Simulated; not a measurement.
# Si3N4 (P6_3/m): Cd_Si, q = +1

One charge state (+1) of a substitutional impurity in Si3N4 (P6_3/m), run in a cell of 126 host atoms with 1 Si taken out and 1 Cd put in.

Method: plane-wave PAW DFT, PBEsol; relaxation and single points of a defect supercell at fixed charge in a uniform background.

## 1. Set-up

The cell holds 126 atoms: 53 Si, 72 N and 1 Cd. Cell: a = 13.206 Å, b = 13.206 Å, c = 8.731 Å, α = 90.0°, β = 90.0°, γ = 120.0°. It derives from Si3N4 (space group P6_3/m). Nearest the centre at fractional (0.353, 0.473, 0.583): Cd44 at 0.00 Å, N62 at 1.73 Å, N113 at 1.74 Å, N71 at 1.74 Å, N67 at 1.74 Å, Si86 at 2.91 Å, Si2 at 2.91 Å, Si56 at 3.00 Å. The cell carries charge +1.

The host's dielectric constants go in as inputs: (4.29, 4.29, 4.37) for the electrons alone, (8.29, 8.29, 8.25) with the ions, from a response run on this crystal (DFPT, PBEsol) at that run's own cell.

The cell's shortest repeat is 8.7 Å.

The run is spin-polarised, with the moment locked to 3 μB.

## 2. Relaxation, PBEsol

Random displacements of about 0.05 Å break the site symmetry at the start, so that the relaxation can reach a distorted minimum if there is one. Forces are taken at one point at (¼, ¼, ¼). The cell holds 1 electron fewer than the neutral one, with a uniform background that keeps it neutral on the whole. The moment is locked at 3 μB to get this spin state; other moments, where tried, are runs of their own.

File qp1_M3.relax/input.yaml:

```yaml
crystal:
  lattice:
    - [11.43668588, 6.60297367, 0.0]
    - [-11.43668588, 6.60297367, 0.0]
    - [0.0, 0.0, 2.91025578]
  atoms:
    - { symbol: Si, position: [0.01950046, 0.80655545, 0.75] }
    - { symbol: Si, position: [0.3528338, 0.47322211, 0.75] }
    - { symbol: Si, position: [0.68616713, 0.13988878, 0.75] }
    - { symbol: Si, position: [0.21294502, 0.01950046, 0.25] }
    - { symbol: Si, position: [0.54627835, 0.68616713, 0.25] }
    - { symbol: Si, position: [0.87961168, 0.3528338, 0.25] }
    - { symbol: Si, position: [0.13988878, 0.45372165, 0.25] }
    - { symbol: Si, position: [0.47322211, 0.12038832, 0.25] }
    - { symbol: Si, position: [0.80655545, 0.78705498, 0.25] }
    - { symbol: Si, position: [0.19344455, 0.21294502, 0.75] }
    - { symbol: Si, position: [0.52677789, 0.87961168, 0.75] }
    - { symbol: Si, position: [0.86011122, 0.54627835, 0.75] }
    - { symbol: Si, position: [0.12038832, 0.6471662, 0.75] }
    - { symbol: Si, position: [0.45372165, 0.31383287, 0.75] }
    - { symbol: Si, position: [0.78705498, 0.98049954, 0.75] }
    - { symbol: Si, position: [0.31383287, 0.86011122, 0.25] }
    - { symbol: Si, position: [0.6471662, 0.52677789, 0.25] }
    - { symbol: Si, position: [0.98049954, 0.19344455, 0.25] }
    - { symbol: "N", position: [0.0, 0.66666667, 0.75] }
    - { symbol: "N", position: [0.33333333, 0.33333333, 0.75] }
    - { symbol: "N", position: [0.66666667, 0.0, 0.75] }
    - { symbol: "N", position: [0.0, 0.33333333, 0.25] }
    - { symbol: "N", position: [0.33333333, 0.0, 0.25] }
    - { symbol: "N", position: [0.66666667, 0.66666667, 0.25] }
    - { symbol: "N", position: [0.21345843, 0.45653274, 0.75] }
    - { symbol: "N", position: [0.54679176, 0.12319941, 0.75] }
    - { symbol: "N", position: [0.8801251, 0.78986608, 0.75] }
    - { symbol: "N", position: [0.09025902, 0.8801251, 0.25] }
    - { symbol: "N", position: [0.42359235, 0.54679176, 0.25] }
    - { symbol: "N", position: [0.75692569, 0.21345843, 0.25] }
    - { symbol: "N", position: [0.12319941, 0.57640765, 0.25] }
    - { symbol: "N", position: [0.45653274, 0.24307431, 0.25] }
    - { symbol: "N", position: [0.78986608, 0.90974098, 0.25] }
    - { symbol: "N", position: [0.21013392, 0.09025902, 0.75] }
    - { symbol: "N", position: [0.54346726, 0.75692569, 0.75] }
    - { symbol: "N", position: [0.87680059, 0.42359235, 0.75] }
    - { symbol: "N", position: [0.1198749, 0.21013392, 0.25] }
    - { symbol: "N", position: [0.45320824, 0.87680059, 0.25] }
    - { symbol: "N", position: [0.78654157, 0.54346726, 0.25] }
    - { symbol: "N", position: [0.24307431, 0.78654157, 0.75] }
    - { symbol: "N", position: [0.57640765, 0.45320824, 0.75] }
    - { symbol: "N", position: [0.90974098, 0.1198749, 0.75] }
  supercell: [1, 1, 3]
  defects: [{ substitution: { at: 43, symbol: Cd } }]
total_charge: 1
basis:
  ecutwfc: 420
  xc_grid: 2
hamiltonian:
  xc: pbesol
  pseudopotentials: { kind: paw, paw: { folder: soft_1 }, xc_functional: pbe }
kpoints:
  mp_grid: { grid: [1, 1, 1], shift: [0.25, 0.25, 0.25] }
magnetization:
  spin_polarized: true
  initial_magnetization: 3
  spin_locking: { lock_magnetization: hard }
scf:
  occupations: { method: fixed }
  max_iter: 80
output:
  forces: true
  charged_corrections: { epsilon: [4.29, 4.29, 4.37], static_epsilon: [8.29, 8.29, 8.25] }
relax:
  f_tol: 0.02
  max_steps: 80
  random_displacement: { amplitude: 0.05, seed: 8745 }
checkpoint:
  write: "../qp1_M3.relax.run"
  compress: false
  write_wavefunctions: true
  write_every: 100000
```

Launch:

```sh
$ dft run input.yaml --threads 8 --pin off --max-ram 15073MiB --backend cpu --events-out ev --progress --plain --runs-dir out
```

Numbers of over 12 decimals in the logs are rounded to 6 here.

The log of the run:

```text
[... repeated set-up lines and file paths are left out, and long positions are rounded to six places ...]
Engine: dft, aarch64-unknown-linux-gnu
Pseudopotentials: kind: paw
Pseudopotential: Si, paw, valence charge 4, recommended cutoff 420 eV (normal), soft_1/Si.paw
Pseudopotential: N, paw, valence charge 5, recommended cutoff 420 eV (normal), soft_1/N.paw
Pseudopotential: Cd, paw, valence charge 20, recommended cutoff 420 eV (normal), soft_1/Cd.paw
Functional definition: PBEsol
  exchange = pbesol_x
  correlation = pbesol_c
Crystal: 126 atoms, lattice volume = 1318.628 Å³
Basis set: ecut = 420 eV, 25805 PW (Γ), exchange–correlation on 180×180×120 points (8 copies of the dense FFT grid, shifted against one another)
Bands: 423, of which v1, the nominal top of the filled ones, is band 296 counted from 1 (295 counted from 0)
Symmetry: 1 space group operations
k-points: 1
Non-local potential: Si, projectors of the file, l = 0: 2, l = 1: 2, l = 2: 1
Non-local potential: N, projectors of the file, l = 0: 2, l = 1: 2, l = 2: 1
Non-local potential: Cd, projectors of the file, l = 0: 3, l = 1: 2, l = 2: 2, l = 3: 1
PAW form: soft (Blöchl's): semilocal exchange-correlation on the pseudo side does not see the compensation charge
PAW frozen core: Si, regenerated for the run's functional, and the local potential with it (the file was generated under x = pbe(κ = 0.804, μ = 0.219515), c = pbe(β = 0.066725))
PAW frozen core: N, regenerated for the run's functional, and the local potential with it (the file was generated under x = pbe(κ = 0.804, μ = 0.219515), c = pbe(β = 0.066725))
PAW frozen core: Cd, regenerated for the run's functional, and the local potential with it (the file was generated under x = pbe(κ = 0.804, μ = 0.219515), c = pbe(β = 0.066725))
PAW one-centre angular grid: Si, 110 points (default); XC on 64 Gauss nodes
PAW one-centre angular grid: N, 110 points (default); XC on 64 Gauss nodes
PAW one-centre angular grid: Cd, 590 points (default); XC on 64 Gauss nodes
Initial density: superposition of atomic densities (chi_scale 0.1, normalization cell, long waves kept (reshape's long-wave potential 0.53 eV rms))
Starting moments: Σ|m| = 3 μB on 126 of 126 sites
Initial wavefunctions: pseudopotential atomic-orbital guess
Functional: x = pbesol(κ = 0.804, μ = 0.123457), c = pbesol(β = 0.046)
SCF iter   1: F=—  HF=-68619.038361 eV  |F-HF|=—  |Δ(HF+E_count)|=         —  Δρ=7.55e-2 (↑7.55e-2 ↓7.40e-2)  dr2=3.40e2  dr2_m=2.06e-1  M=3.000 μB ∫|m|=3.019 μB  β_m=0.30  ethr=3.10e-3  ⟨swp⟩=6.0  Hψ=3328  notcnv=0  defer=248
preconditioner: auto → Resta (q_TF=auto, 2.387 Å⁻¹)  ε∞=3.6  [insulator: Δε(μ)=0.071 eV  Ē_g=15.394 eV  n_scr=294 (ndim 8)  ℏωp=24.7 eV  f_vac=0.011  ε∞_Penn≈3.6]
spin=Collinear: Resta preconditioning applied to the charge; magnetization (m = ρ↑ − ρ↓) channel mixes plain (no charge-response kernel on spin).
SCF iter   2: F=—  HF=-68539.163559 eV  |F-HF|=—  |Δ(HF+E_count)|=    7.99e1  Δρ=3.90e-2 (↑3.90e-2 ↓3.80e-2)  dr2=8.59e1  dr2_m=1.81e-1  M=3.000 μB ∫|m|=3.177 μB  β_m=0.44  ethr=3.10e-3  ⟨swp⟩=3.5  Hψ=1471  notcnv=0  defer=248
SCF iter   3: F=—  HF=-68517.815354 eV  |F-HF|=—  |Δ(HF+E_count)|=    2.13e1  Δρ=2.09e-2 (↑1.46e-2 ↓2.09e-2)  dr2=1.37e1  dr2_m=6.67e-1  M=3.000 μB ∫|m|=3.305 μB  β_m=0.59  ethr=3.10e-3  ⟨swp⟩=4.0  Hψ=1634  notcnv=0  defer=249
SCF iter   4: F=—  HF=-68517.325415 eV  |F-HF|=—  |Δ(HF+E_count)|=   4.90e-1  Δρ=1.80e-2 (↑9.20e-3 ↓1.80e-2)  dr2=1.86e1  dr2_m=4.16e-1  M=3.000 μB ∫|m|=3.184 μB  β_m=0.51  ethr=2.32e-3  ⟨swp⟩=2.5  Hψ=1461  notcnv=0  defer=250
SCF iter   5: F=—  HF=-68515.998179 eV  |F-HF|=—  |Δ(HF+E_count)|=    1.33e0  Δρ=7.74e-3 (↑3.43e-3 ↓7.74e-3)  dr2=2.37e0  dr2_m=1.59e-1  M=3.000 μB ∫|m|=3.195 μB  β_m=0.49  ethr=2.32e-3  ⟨swp⟩=2.5  Hψ=962  notcnv=0  defer=250
SCF iter   6: F=—  HF=-68515.789913 eV  |F-HF|=—  |Δ(HF+E_count)|=   2.08e-1  Δρ=2.60e-3 (↑1.46e-3 ↓2.60e-3)  dr2=2.60e-1  dr2_m=2.28e-2  M=3.000 μB ∫|m|=3.132 μB  β_m=0.53  ethr=4.02e-4  ⟨swp⟩=3.0  Hψ=959  notcnv=0  defer=250
SCF iter   7: F=—  HF=-68515.799169 eV  |F-HF|=—  |Δ(HF+E_count)|=   9.26e-3  Δρ=2.08e-3 (↑7.91e-4 ↓2.08e-3)  dr2=1.32e-1  dr2_m=1.21e-2  M=3.000 μB ∫|m|=3.107 μB  β_m=0.55  ethr=4.39e-5  ⟨swp⟩=3.0  Hψ=1178  notcnv=0  defer=251
SCF iter   8: F=—  HF=-68515.808323 eV  |F-HF|=—  |Δ(HF+E_count)|=   9.15e-3  Δρ=1.66e-3 (↑4.88e-4 ↓1.66e-3)  dr2=9.04e-2  dr2_m=6.55e-3  M=3.000 μB ∫|m|=3.112 μB  β_m=0.48  ethr=2.23e-5  ⟨swp⟩=3.0  Hψ=888  notcnv=0  defer=251
SCF iter   9: F=—  HF=-68515.807482 eV  |F-HF|=—  |Δ(HF+E_count)|=   8.40e-4  Δρ=5.20e-4 (↑2.89e-4 ↓5.20e-4)  dr2=1.11e-2  dr2_m=6.35e-4  M=3.000 μB ∫|m|=3.112 μB  β_m=0.46  ethr=1.53e-5  ⟨swp⟩=2.5  Hψ=672  notcnv=0  defer=251
SCF iter  10: F=—  HF=-68515.809406 eV  |F-HF|=—  |Δ(HF+E_count)|=   1.92e-3  Δρ=2.23e-4 (↑1.56e-4 ↓2.23e-4)  dr2=2.49e-3  dr2_m=1.08e-4  M=3.000 μB ∫|m|=3.112 μB  β_m=0.51  ethr=1.87e-6  ⟨swp⟩=2.0  Hψ=1042  notcnv=0  defer=251
SCF iter  11: F=—  HF=-68515.810528 eV  |F-HF|=—  |Δ(HF+E_count)|=   1.12e-3  Δρ=1.52e-4 (↑7.11e-5 ↓1.52e-4)  dr2=9.88e-4  dr2_m=4.82e-5  M=3.000 μB ∫|m|=3.113 μB  β_m=0.53  ethr=4.22e-7  ⟨swp⟩=2.0  Hψ=1287  notcnv=0  defer=251
SCF iter  12: F=—  HF=-68515.811187 eV  |F-HF|=—  |Δ(HF+E_count)|=   6.59e-4  Δρ=7.09e-5 (↑3.55e-5 ↓7.09e-5)  dr2=2.18e-4  dr2_m=1.12e-5  M=3.000 μB ∫|m|=3.113 μB  β_m=0.52  ethr=1.67e-7  ⟨swp⟩=2.0  Hψ=1087  notcnv=0  defer=251
SCF iter  13: F=—  HF=-68515.811347 eV  |F-HF|=—  |Δ(HF+E_count)|=   1.60e-4  Δρ=3.48e-5 (↑2.11e-5 ↓3.48e-5)  dr2=4.81e-5  dr2_m=3.29e-6  M=3.000 μB ∫|m|=3.113 μB  β_m=0.58  ethr=3.68e-8  ⟨swp⟩=2.0  Hψ=1040  notcnv=0  defer=251
SCF iter  14: F=—  HF=-68515.811388 eV  |F-HF|=—  |Δ(HF+E_count)|=   4.19e-5  Δρ=3.17e-5 (↑1.14e-5 ↓3.17e-5)  dr2=3.82e-5  dr2_m=2.44e-6  M=3.000 μB ∫|m|=3.112 μB  β_m=0.52  ethr=8.14e-9  ⟨swp⟩=2.0  Hψ=1010  notcnv=0  defer=251
SCF iter  15: F=—  HF=-68515.811394 eV  |F-HF|=—  |Δ(HF+E_count)|=   5.52e-6  Δρ=1.38e-5 (↑7.13e-6 ↓1.38e-5)  dr2=7.61e-6  dr2_m=3.99e-7  M=3.000 μB ∫|m|=3.112 μB  β_m=0.51  ethr=1.69e-9  ⟨swp⟩=2.0  Hψ=2107  notcnv=0
SCF iter  16: F=-68515.811395 eV  HF=-68515.811395 eV  |F-HF|=4.64e-7  |Δ(HF+E_count)|=   1.27e-6  Δρ=6.90e-6 (↑3.92e-6 ↓6.90e-6)  dr2=1.58e-6  dr2_m=1.01e-7  M=3.000 μB ∫|m|=3.112 μB  ethr=1.29e-9  ⟨swp⟩=3.0  Hψ=1884  notcnv=0
SCF 1 converged in 16 iterations: F = -68515.811395 eV  dr2 = 1.58e-6
  greatest PAW one-centre occupation: 1.001 electrons in one spin orbital (limit 2), on the Cd atom at site 43 (counted from 0), in its partial waves of l = 0
[...]
relax step   7: F+E_penalty+E_count = -68526.43997767 eV  Δ(F+E_penalty+E_count) = -7.191e-4 eV  max|allowed force component| = 2.209e-2 eV/Å  Δτ_max = 0.0086 Å  (11 SCF iters, accepted)
SCF iter   1: F=—  HF=-68526.440980 eV  |F-HF|=—  |Δ(HF+E_count)|=         —  Δρ=2.31e-4 (↑1.56e-4 ↓2.31e-4)  dr2=1.55e-3  dr2_m=1.47e-4  M=3.000 μB ∫|m|=3.172 μB  β_m=0.30  ethr=3.98e-6  ⟨swp⟩=4.5  Hψ=1498  notcnv=0  defer=251
SCF iter   2: F=—  HF=-68526.440833 eV  |F-HF|=—  |Δ(HF+E_count)|=   1.47e-4  Δρ=1.69e-4 (↑1.12e-4 ↓1.69e-4)  dr2=1.08e-3  dr2_m=6.97e-5  M=3.000 μB ∫|m|=3.172 μB  β_m=0.31  ethr=2.62e-7  ⟨swp⟩=2.0  Hψ=885  notcnv=0  defer=247
SCF iter   3: F=—  HF=-68526.440770 eV  |F-HF|=—  |Δ(HF+E_count)|=   6.27e-5  Δρ=1.85e-4 (↑8.09e-5 ↓1.85e-4)  dr2=8.33e-4  dr2_m=1.01e-4  M=3.000 μB ∫|m|=3.172 μB  β_m=0.30  ethr=1.82e-7  ⟨swp⟩=2.0  Hψ=1041  notcnv=0  defer=244
SCF iter   4: F=—  HF=-68526.440698 eV  |F-HF|=—  |Δ(HF+E_count)|=   7.17e-5  Δρ=6.59e-5 (↑3.38e-5 ↓6.59e-5)  dr2=1.63e-4  dr2_m=1.07e-5  M=3.000 μB ∫|m|=3.172 μB  β_m=0.27  ethr=1.41e-7  ⟨swp⟩=2.0  Hψ=1042  notcnv=0  defer=244
SCF iter   5: F=—  HF=-68526.440678 eV  |F-HF|=—  |Δ(HF+E_count)|=   2.06e-5  Δρ=3.49e-5 (↑1.99e-5 ↓3.49e-5)  dr2=2.84e-5  dr2_m=4.12e-6  M=3.000 μB ∫|m|=3.172 μB  β_m=0.30  ethr=2.75e-8  ⟨swp⟩=2.0  Hψ=836  notcnv=0  defer=244
SCF iter   6: F=—  HF=-68526.440264 eV  |F-HF|=—  |Δ(HF+E_count)|=   4.13e-4  Δρ=2.14e-5 (↑1.24e-5 ↓2.14e-5)  dr2=8.60e-6  dr2_m=1.61e-6  M=3.000 μB ∫|m|=3.172 μB  β_m=0.40  ethr=4.80e-9  ⟨swp⟩=1.0  Hψ=602  notcnv=0  defer=244
SCF iter   7: F=—  HF=-68526.440265 eV  |F-HF|=—  |Δ(HF+E_count)|=   2.64e-7  Δρ=8.78e-6 (↑4.06e-6 ↓8.78e-6)  dr2=1.55e-6  dr2_m=2.85e-7  M=3.000 μB ∫|m|=3.172 μB  β_m=0.45  ethr=1.46e-9  ⟨swp⟩=2.0  Hψ=1190  notcnv=0  defer=244
SCF iter   8: F=—  HF=-68526.440265 eV  |F-HF|=—  |Δ(HF+E_count)|=   3.96e-8  Δρ=2.25e-6 (↑1.61e-6 ↓2.25e-6)  dr2=1.49e-7  dr2_m=1.91e-8  M=3.000 μB ∫|m|=3.172 μB  β_m=0.46  ethr=2.62e-10  ⟨swp⟩=2.0  Hψ=1191  notcnv=0  defer=244
iter 9 did not close the SCF: its close was put off for a magnetic moment that had not settled (scf_convergence_deferred on its scf_iter line)
SCF iter   9: F=-68526.440265 eV  HF=-68526.440265 eV  |F-HF|=5.59e-9  |Δ(HF+E_count)|=   1.41e-8  Δρ=1.36e-6 (↑9.34e-7 ↓1.36e-6)  dr2=3.73e-8  dr2_m=7.76e-9  M=3.000 μB ∫|m|=3.172 μB  β_m=0.59  ethr=1.69e-11  ⟨swp⟩=3.0  Hψ=1908  notcnv=0
SCF iter  10: F=-68526.440265 eV  HF=-68526.440265 eV  |F-HF|=6.11e-10  |Δ(HF+E_count)|=   1.81e-8  Δρ=4.54e-7 (↑3.14e-7 ↓4.54e-7)  dr2=6.48e-9  dr2_m=5.85e-10  M=3.000 μB ∫|m|=3.172 μB  ethr=6.32e-12  ⟨swp⟩=1.0  Hψ=2045  notcnv=0
SCF 8 converged in 10 iterations: F = -68526.440265 eV  dr2 = 6.48e-9
relax step   8: F+E_penalty+E_count = -68526.44026475 eV  Δ(F+E_penalty+E_count) = -2.871e-4 eV  max|allowed force component| = 9.970e-3 eV/Å  Δτ_max = 0.0067 Å  (10 SCF iters, accepted)
NSCF: frozen V_eff on 1 k-points
the band table was solved once a step of the walk had ended and its energy, with any forces and stress, was formed, with the checks that follow a solve (4416 applications of the Hamiltonian). They found nothing against the state; [...]
SCF converged after 10 iterations
Stability checked in part: among states of this total moment the steps that led to this state did not find it unstable. No probe was made; neither looks for a lower state of another moment (fixed_total_moment; see scf.lower_state_search)
Magnetization: 3.0000 μB (297.0000 up, 294.0000 down)
Absolute magnetization: 3.1756 μB (∫|ρ↑−ρ↓|, with the PAW one-centre terms)
Spin contamination: 0.0055 ħ² per cell (⟨S²⟩ above its minimum at these occupations)
Per-site moments (μB) at R_I (Å): [(4.986408217286275e-5, 0.712412), (0.000338147, 0.686870), (2.855310377270349e-5, 0.711108), [... 123 left out ...]
Free energy (F): -68526.440265 eV
Harris-Foulkes:  -68526.440265 eV  (|F-HF|=6.11e-10)
Internal energy: -68526.440265 eV  (E = F + TS)
E sigma→0 (E₀):  -68526.440265 eV
Fermi energy:    7.989342 (↑ 7.953941, ↓ 7.989342) eV
--- Per-component energies (eV) ---
  E_band       = 43.670829
  E_kinetic    = 12344.253437
  E_local      = -22995.741689  (includes V_loc(G=0)·N_el)
  E_nonlocal   = 3779.811143
  E_hartree    = 8667.252011
  E_xc         = -7466.772468
  E_vxc        = -8270.395201  (∫ρ·V_xc dr)
  E_paw        = -39325.009901  (= ΣΔE_a)
  E_vpaw       = -2148.826601  (= ΣTr[D̂ρ^β])
  E_aug_tail   = 0.065082  (compensation charges beyond the density's cutoff)
  E_ewald      = -23534.335673
  E_core_change = 4.037793  (= ΣΔE_core)
  E_smearing   = -0.000000  (= −TS)
  E_closure    = -0.000000  (closes the sum)
  E_deformation_potential = 16.392671  (in the stress; not in F)
  Σ components = -68526.440265   (vs F -68526.440265, Δ=0.00e0)
--- Forces (eV/Å), atoms counted from 1 ---
  atom   1  Si    -0.00259215    -0.00078077    -0.00207636
  atom   2  Si     0.00545868     0.00121196    -0.00114598
  [... 41 atoms left out ...]
  atom  44  Cd    -0.00393262     0.00179390    -0.00254957
  [... 2 atoms left out ...]
  atom  47  Si     0.00558368     0.00360414     0.00100559
  [... 4 atoms left out ...]
  atom  52  Si    -0.00026804    -0.00317535    -0.00276282
  [... 3 atoms left out ...]
  atom  56  Si     0.00080177     0.00058759    -0.00006262
  [... 5 atoms left out ...]
  atom  62  N     -0.00012963     0.00350974     0.00576326
  [... 4 atoms left out ...]
  atom  67  N      0.00314600    -0.00586680     0.00131522
  [... 3 atoms left out ...]
  atom  71  N     -0.00792781    -0.00011634    -0.00044314
  [... 14 atoms left out ...]
  atom  86  Si     0.00345771     0.00588394     0.00023471
  [... 26 atoms left out ...]
  atom 113  N     -0.00996984    -0.00353730    -0.00534586
  [... 13 atoms left out ...]
  max |Σ_I F_I| component: 2.47e-5 eV/Å
--- Charged-cell corrections in eV (Makov–Payne, q = +1.000 e, ε = [8.290, 8.290, 8.250]) ---
  F (periodic)     = -68526.440265  (uncorrected; the corrections below are reported, never added to it)
  E_corr1          = +0.218289  (monopole, q²α_M/2ε̄L, of the cell on which ε is isotropic)
  F Makov-Payne    = -68526.221975  (F + E_corr1; no measured alignment; for a localised charge, not one spread in a band: unchecked)
  no potential alignment in this run, which stands beside a crystal: run the host's input off dft write-host-input, and read the two finished runs by dft place-levels (neither reads a slab, a wire or a sheet, whose cell leaves a vacuum)
--- Band table (eV) ---
  k-point 0 ↑: bands = ["-92.6007", "-53.7452", "-53.7090", "-53.6935", [... 415 left out ...] "17.3047", "17.3549", "17.3727", "17.3873"]
  k-point 0 ↓: bands = ["-92.5148", "-53.6433", "-53.6384", "-53.6149", [... 415 left out ...] "17.3233", "17.3706", "17.3881", "17.4026"]
--- Relaxed structure (8 steps of the walk, 7 accepted, 0 SCFs on fresh bases) ---
  F+E_penalty+E_count = -68526.44026475 eV   max|allowed force component| = 9.970e-3 eV/Å
  atoms:
    - { symbol: Si, position: [0.019294, 0.806003, 0.248430] }
    - { symbol: Si, position: [0.352239, 0.475920, 0.247358] }
    [... 41 atoms left out ...]
    - { symbol: Cd, position: [0.355833, 0.475342, 0.582935] }
    [... 2 atoms left out ...]
    - { symbol: Si, position: [0.554970, 0.693721, 0.412707] }
    [... 4 atoms left out ...]
    - { symbol: Si, position: [0.185009, 0.200545, 0.583211] }
    [... 3 atoms left out ...]
    - { symbol: Si, position: [0.460346, 0.310305, 0.583284] }
    [... 5 atoms left out ...]
    - { symbol: N, position: [0.329100, 0.307508, 0.583867] }
    [... 4 atoms left out ...]
    - { symbol: N, position: [0.187798, 0.447106, 0.583126] }
    [... 3 atoms left out ...]
    - { symbol: N, position: [0.438492, 0.560173, 0.387854] }
    [... 14 atoms left out ...]
    - { symbol: Si, position: [0.352405, 0.475959, 0.918817] }
    [... 26 atoms left out ...]
    - { symbol: N, position: [0.439051, 0.559661, 0.778246] }
    [... 13 atoms left out ...]
```

It took 7.1 min on 8 threads of Arm Neoverse V1, shared host; peak memory 5.8 GiB; 55 min of CPU time.

The steps of the relaxation:

| step | energy less that of the first step (eV) | largest force component (eV/Å) |
| --- | --- | --- |
| 1 | 0.0000 | 13.8557 |
| 2 | -7.8900 | 4.7032 |
| 3 | -10.5551 | 0.5250 |
| 4 | -10.5406 | 0.6758 |
| 5 | -10.6256 | 0.0799 |
| 6 | -10.6279 | 0.0358 |
| 7 | -10.6286 | 0.0221 |
| 8 | -10.6289 | 0.0100 |

Relaxation step 4 was tried and not accepted.

The atoms that moved most (Å, from the sites as typed, ahead of the random displacement):

| atom | dx | dy | dz | length |
| --- | --- | --- | --- | --- |
| N62 | 0.248 | -0.197 | 0.006 | 0.317 |
| N71 | 0.018 | 0.188 | -0.250 | 0.313 |
| N113 | 0.031 | 0.188 | 0.248 | 0.313 |
| N67 | -0.185 | -0.231 | -0.001 | 0.295 |
| N76 | 0.023 | -0.148 | 0.000 | 0.149 |
| Si52 | 0.046 | -0.137 | 0.000 | 0.144 |
| N119 | 0.004 | 0.117 | 0.030 | 0.121 |
| N35 | 0.005 | 0.116 | -0.028 | 0.120 |

The largest force component ends at 0.0100 eV/Å, within the tolerance of 0.02 eV/Å. The energy fell by 10.63 eV, counted from the randomly displaced start.

Neighbours of Cd44 at the end:

| atom | distance (Å) |
| --- | --- |
| N71 | 2.031 |
| N113 | 2.033 |
| N67 | 2.058 |
| N62 | 2.063 |
| Si2 | 2.930 |
| Si86 | 2.933 |
| N83 | 3.065 |
| Si56 | 3.109 |
| Si47 | 3.140 |
| Si89 | 3.144 |

[end of part 1 of 2]

[Logs are printed without paths, hosts, clocks, repeated set-up lines and the standing remarks that a program may print on its own settings, such as how far it seeks lower states.]

[Hosts, paths, dates, database ids (printed as entryN), source tags and the programs' standing remarks are cut or masked in the printed files.]

[A defect's name tells the site on which it was built; relaxed atoms can leave that site.]

[For some hosts the program warned that the k-mesh of the response run may be too coarse for force constants and the static dielectric constant; such warnings are not shown here.]
